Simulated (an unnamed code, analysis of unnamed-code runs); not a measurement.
# monolayer BiS2 with P_S, part 3 of 3

We look for the structure, spin, formation energy and gap states of neutral P_S in monolayer BiS2. Model: a cell of 36 host atoms with 1 S taken out and 1 P put in.

unnamed code; plane-wave PAW DFT, PBE, LDA and PBEsol; supercells relaxed in a periodic cell with vacuum, the primitive cell and the final single points with the Coulomb interaction cut along the normal.

So far, gap on the k-mesh (eV): step 4 (band edges against the vacuum level) 1.49.

## (7) The same structures under LDA

Level of this step: plane-wave PAW DFT, LDA, Coulomb cut-off along the normal; single point of a defect in a monolayer on the structure relaxed with PBE; PAW set soft_1 (unnamed code).

LDA on the structures relaxed with PBE shows how much of the energy belongs to the functional at a fixed structure; lattice and atoms are not at rest under it.

The input, q0_M1.point.lda/input.yaml:

```yaml
crystal:
  lattice:
    - [15.70679089, -0.23453604, 0.0]
    - [-3.04128349, 11.93544651, 0.0]
    - [0.0, 0.0, 33.0]
  atoms:
    - { symbol: Bi, position: [0.49568763, 0.34130665, 0.48583536] }
    - { symbol: Bi, position: [0.19950233, 0.23319117, 0.50879965] }
[... 4 atom lines left out ...]
    - { symbol: Bi, position: [0.49629239, 0.6561586, 0.48484723] }
[... 18 atom lines left out ...]
    - { symbol: Bi, position: [0.69623806, 0.5654894, 0.52035002] }
[... 1 atom line left out ...]
    - { symbol: S, position: [0.80168439, 0.43803088, 0.4812995] }
    - { symbol: P, position: [0.60043339, 0.53243648, 0.4533584] }
[... 4 atom lines left out ...]
    - { symbol: S, position: [0.80192485, 0.76128601, 0.48098674] }
[... 1 atom line left out ...]
    - { symbol: S, position: [0.89135316, 0.80100129, 0.52994762] }
  periodic: [true, true, false]
basis:
  ecutwfc: 420
  xc_grid: 2
hamiltonian:
  xc: lda
  pseudopotentials: { kind: paw, paw: { folder: soft_1 }, xc_functional: pbe }
kpoints:
  mp_grid: { grid: [2, 1, 1] }
magnetization:
  spin_polarized: true
  initial_magnetization: 1
  spin_locking: { lock_magnetization: hard }
scf:
  occupations: { method: fixed }
  max_iter: 100
output:
  forces: true
  eigenvalues: true
checkpoint:
  write: "../q0_M1.point.lda.run"
  compress: false
  write_wavefunctions: false
  write_every: 100000
```

Command:

```bash
$ dft run input.yaml --threads 32 --pin off --max-ram 84787MiB --backend cuda --events-out ev --progress --plain --runs-dir out --max-vram 78GiB
```

Numbers of over 12 decimals in the logs are rounded to 6 here.

Output:

```text
[...]
Crystal: 36 atoms, lattice volume = 6162.891 Å³
Basis set: ecut = 420 eV, 120475 PW (Γ), exchange–correlation on 216×180×450 points (8 copies of the dense FFT grid, shifted against one another)
Bands: 198, of which v1, the nominal top of the filled ones, is band 162 counted from 1 (161 counted from 0)
[...]
SCF iter   1: F=—  HF=-165790.351295 eV  |F-HF|=—  |Δ(HF+E_count)|=         —  Δρ=7.92e-3 (↑7.92e-3 ↓7.72e-3)  dr2=2.94e1  dr2_m=6.63e-2  M=1.000 μB ∫|m|=1.035 μB  β_m=0.30  ethr=3.10e-3  ⟨swp⟩=7.0  H [...]
[...]
SCF iter   2: F=—  HF=-165783.120317 eV  |F-HF|=—  |Δ(HF+E_count)|=    7.23e0  Δρ=3.88e-3 (↑3.88e-3 ↓3.65e-3)  dr2=3.72e0  dr2_m=2.83e-2  M=1.000 μB ∫|m|=1.038 μB  β_m=0.36  ethr=3.10e-3  ⟨swp⟩=5.0  H [...]
[...]
SCF iter   5: F=—  HF=-165782.209906 eV  |F-HF|=—  |Δ(HF+E_count)|=   4.82e-2  Δρ=5.64e-4 (↑5.24e-4 ↓5.64e-4)  dr2=2.28e-1  dr2_m=1.60e-3  M=1.000 μB ∫|m|=1.094 μB  β_m=0.35  ethr=1.77e-4  ⟨swp⟩=3.5   [...]
SCF iter   6: F=—  HF=-165782.185851 eV  |F-HF|=—  |Δ(HF+E_count)|=   2.41e-2  Δρ=2.02e-4 (↑1.99e-4 ↓2.02e-4)  dr2=1.19e-2  dr2_m=4.29e-4  M=1.000 μB ∫|m|=1.091 μB  β_m=0.39  ethr=7.06e-5  ⟨swp⟩=2.5   [...]
[...]
SCF 1 converged in 18 iterations: F = -165782.186468 eV  dr2 = 2.75e-10
[...]
SCF converged after 18 iterations
[...]
```

Wall time 4.2 s (1 × NVIDIA GB200 with 32 threads of Arm Neoverse V2, shared host); peak memory 2.3 GiB; 23 s of CPU time.

Formation energy from total energies, with S (S12 rings, Pnnm; not the stable S8 form) and P (black phosphorus) as references:

| total moment (μB) | formation energy (eV) |
| --- | --- |
| 1 | 2.13 |

At the limits that the elements set: 1.87 eV (Bi-rich) and 2.13 eV (S-rich); other compounds of these elements are not counted.

Against PBE the formation energy goes from 1.98 to 2.13 eV.

## (8) The same structures under PBEsol

PBEsol on the structures relaxed with PBE shows how much of the energy belongs to the functional at a fixed structure; lattice and atoms are not at rest under it.

q0_M1.point.pbesol/input.yaml, as its differences from q0_M1.point.lda/input.yaml of step 7:

```diff
@@ -24,3 +24,3 @@
 hamiltonian:
-  xc: lda
+  xc: pbesol
   pseudopotentials: { kind: paw, paw: { folder: soft_1 }, xc_functional: pbe }
@@ -39,3 +39,3 @@
 checkpoint:
-  write: "../q0_M1.point.lda.run"
+  write: "../q0_M1.point.pbesol.run"
   compress: false
```

Output:

```text
[...]
Crystal: 36 atoms, lattice volume = 6162.891 Å³
Basis set: ecut = 420 eV, 120475 PW (Γ), exchange–correlation on 216×180×450 points (8 copies of the dense FFT grid, shifted against one another)
Bands: 198, of which v1, the nominal top of the filled ones, is band 162 counted from 1 (161 counted from 0)
[...]
SCF iter   1: F=—  HF=-168039.751197 eV  |F-HF|=—  |Δ(HF+E_count)|=         —  Δρ=7.88e-3 (↑7.88e-3 ↓7.69e-3)  dr2=2.91e1  dr2_m=6.59e-2  M=1.000 μB ∫|m|=1.038 μB  β_m=0.30  ethr=3.10e-3  ⟨swp⟩=7.0  H [...]
[...]
SCF iter   2: F=—  HF=-168032.841365 eV  |F-HF|=—  |Δ(HF+E_count)|=    6.91e0  Δρ=4.01e-3 (↑4.01e-3 ↓3.81e-3)  dr2=3.95e0  dr2_m=2.91e-2  M=1.000 μB ∫|m|=1.046 μB  β_m=0.36  ethr=3.10e-3  ⟨swp⟩=4.0  H [...]
[...]
SCF iter   5: F=—  HF=-168031.958359 eV  |F-HF|=—  |Δ(HF+E_count)|=   4.43e-2  Δρ=5.19e-4 (↑4.83e-4 ↓5.19e-4)  dr2=2.10e-1  dr2_m=1.53e-3  M=1.000 μB ∫|m|=1.115 μB  β_m=0.34  ethr=2.04e-4  ⟨swp⟩=3.8   [...]
SCF iter   6: F=—  HF=-168031.939096 eV  |F-HF|=—  |Δ(HF+E_count)|=   1.93e-2  Δρ=1.97e-4 (↑1.81e-4 ↓1.97e-4)  dr2=9.19e-3  dr2_m=4.56e-4  M=1.000 μB ∫|m|=1.120 μB  β_m=0.40  ethr=6.50e-5  ⟨swp⟩=2.8   [...]
[...]
SCF 1 converged in 18 iterations: F = -168031.942718 eV  dr2 = 3.68e-10
[...]
SCF converged after 18 iterations
[...]
```

Run time: 5.1 s. Hardware: 1 × NVIDIA GB200 with 32 threads; peak memory 2.6 GiB.

Formation energy from total energies, with S (S12 rings, Pnnm; not the stable S8 form) and P (black phosphorus) as references:

| total moment (μB) | formation energy (eV) |
| --- | --- |
| 1 | 2.09 |

At the limits that the elements set: 1.75 eV (Bi-rich) and 2.09 eV (S-rich); other compounds of these elements are not counted.

Against PBE the formation energy goes from 1.98 to 2.09 eV.

## (9) Summary of results

```yaml
valence_top_of_the_perfect_sheet_below_vacuum: 5.72 eV
gap_of_the_perfect_sheet_pbe_on_this_mesh_alone: 1.49 eV
largest_displacement_common_shift_taken_out: 0.38 Å
atoms_nearest_to_the_centre: P 0.10, Bi 2.66, Bi 2.68, Bi 2.72, S 3.84, S 3.85, S 3.87, S 3.88 Å
formation_energy_elements_as_references_pbe: 1.98 eV
formation_energy_elements_as_references_lda: 2.13 eV
formation_energy_elements_as_references_pbesol: 2.09 eV
moment_of_the_lowest_state_among_those_obtained: 1 μB
levels_over_0p1_ev_inside_the_gap_on_about_a_quarter_of_the_atoms_or_fewer: 1
```

**Reading.** Under PBE the neutral defect costs 1.98 eV against the perfect sheet and the elements' reference phases, with the moment held at 1 μB, the only one obtained. 1 localised Kohn–Sham level lies inside the gap, counting those on about a quarter of the atoms or fewer and clear of the band edges; the lowest empty one is 1.09 eV below the conduction bottom. Across PBE, LDA and PBEsol the formation energy spans 0.15 eV on one structure. Keep in mind: the images lie 12.3 Å apart in the plane; semilocal functionals make the gap too small and spread bound carriers; Kohn–Sham levels are not transition levels, and excitons, strong in sheets, are left out; spin–orbit coupling, which matters for the heavy atoms here, is left out; a free-standing sheet, no substrate.

[Logs are printed without paths, hosts, clocks, repeated set-up lines and the standing remarks that a program may print on its own settings, such as how far it seeks lower states.]

[Hosts, paths, dates, database ids (printed as entryN), source tags and the programs' standing remarks are cut or masked in the printed files.]

[Maps of the electrostatic potential energy from the unnamed code leave out the sawtooth potential of an applied field or a dipole correction, so their vacuum need not be flat.]
